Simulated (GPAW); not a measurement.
Records of electronic-structure calculations.

Dielectric function and optical constants of BaTe. It takes space group Fm-3m (No. 225, cubic). Conventional cell: a = 6.820 Å, b = 6.820 Å, c = 6.820 Å, α = 90.00°, β = 90.00°, γ = 90.00°. Nearest to Ba lie 6 Te at 3.41 Å. Nearest to Te lie 6 Ba at 3.41 Å. Farther neighbours and most contacts between anions are not listed. The calculation used DFT, PBE, plane-wave PAW (GPAW data sets), scalar-relativistic, RPA, optical limit (and 2 further levels or steps) in GPAW 26.7.0, with response mesh 9×9×9, line width 0.2 eV, local field cutoff 60 eV, cutoff 500 eV, RPA kernel in one of its runs. The electronic dielectric constant ε∞, mean over x, y and z (by symmetry where fewer were run) (RPA) is 5.94 and the main peak of Im epsilon, first axis is 6.07 eV. It took 3 runs, 84 s in all on 1 thread of Arm Neoverse V2, shared host (the runs of this entry). At this level (PBE, RPA) BaTe has ε∞ = 5.94 and n = 2.48 at 1550 nm, and Im ε peaks at 6.1 eV. On the mesh the gap is 1.39 eV and the least direct gap 1.76 eV, so on this mesh the band edges lie at different points. The database entry behind the starting cell differs from later determinations by our own check (about 2.5 % short). Excitons and phonon-assisted transitions are missing; PBE gaps are as a rule too small, which pulls the onset down and ε∞ up. Distinct maxima of Im ε, read by a parabola through the highest points, lie at 4.57 eV (6.3), 5.08 eV (6.9), 6.07 eV (6.9) and 9.66 eV (1.7). Spin-orbit coupling is left out although heavy atoms are present.

```
Ba Te
1.0
     0.00000    3.41000    3.41000
     3.41000    0.00000    3.41000
     3.41000    3.41000    0.00000
Ba Te
1 1
Direct
  0.00000 0.00000 0.00000
  0.50000 0.50000 0.50000
```

[Machine, clock and banner lines and Python warnings are left out of the logs.]

[Logs are printed without paths, hosts, clocks, repeated set-up lines and the standing remarks that a program may print on its own settings, such as how far it seeks lower states.]

[Hosts, paths, dates, database ids (printed as entryN), source tags and the programs' standing remarks are cut or masked in the printed files.]
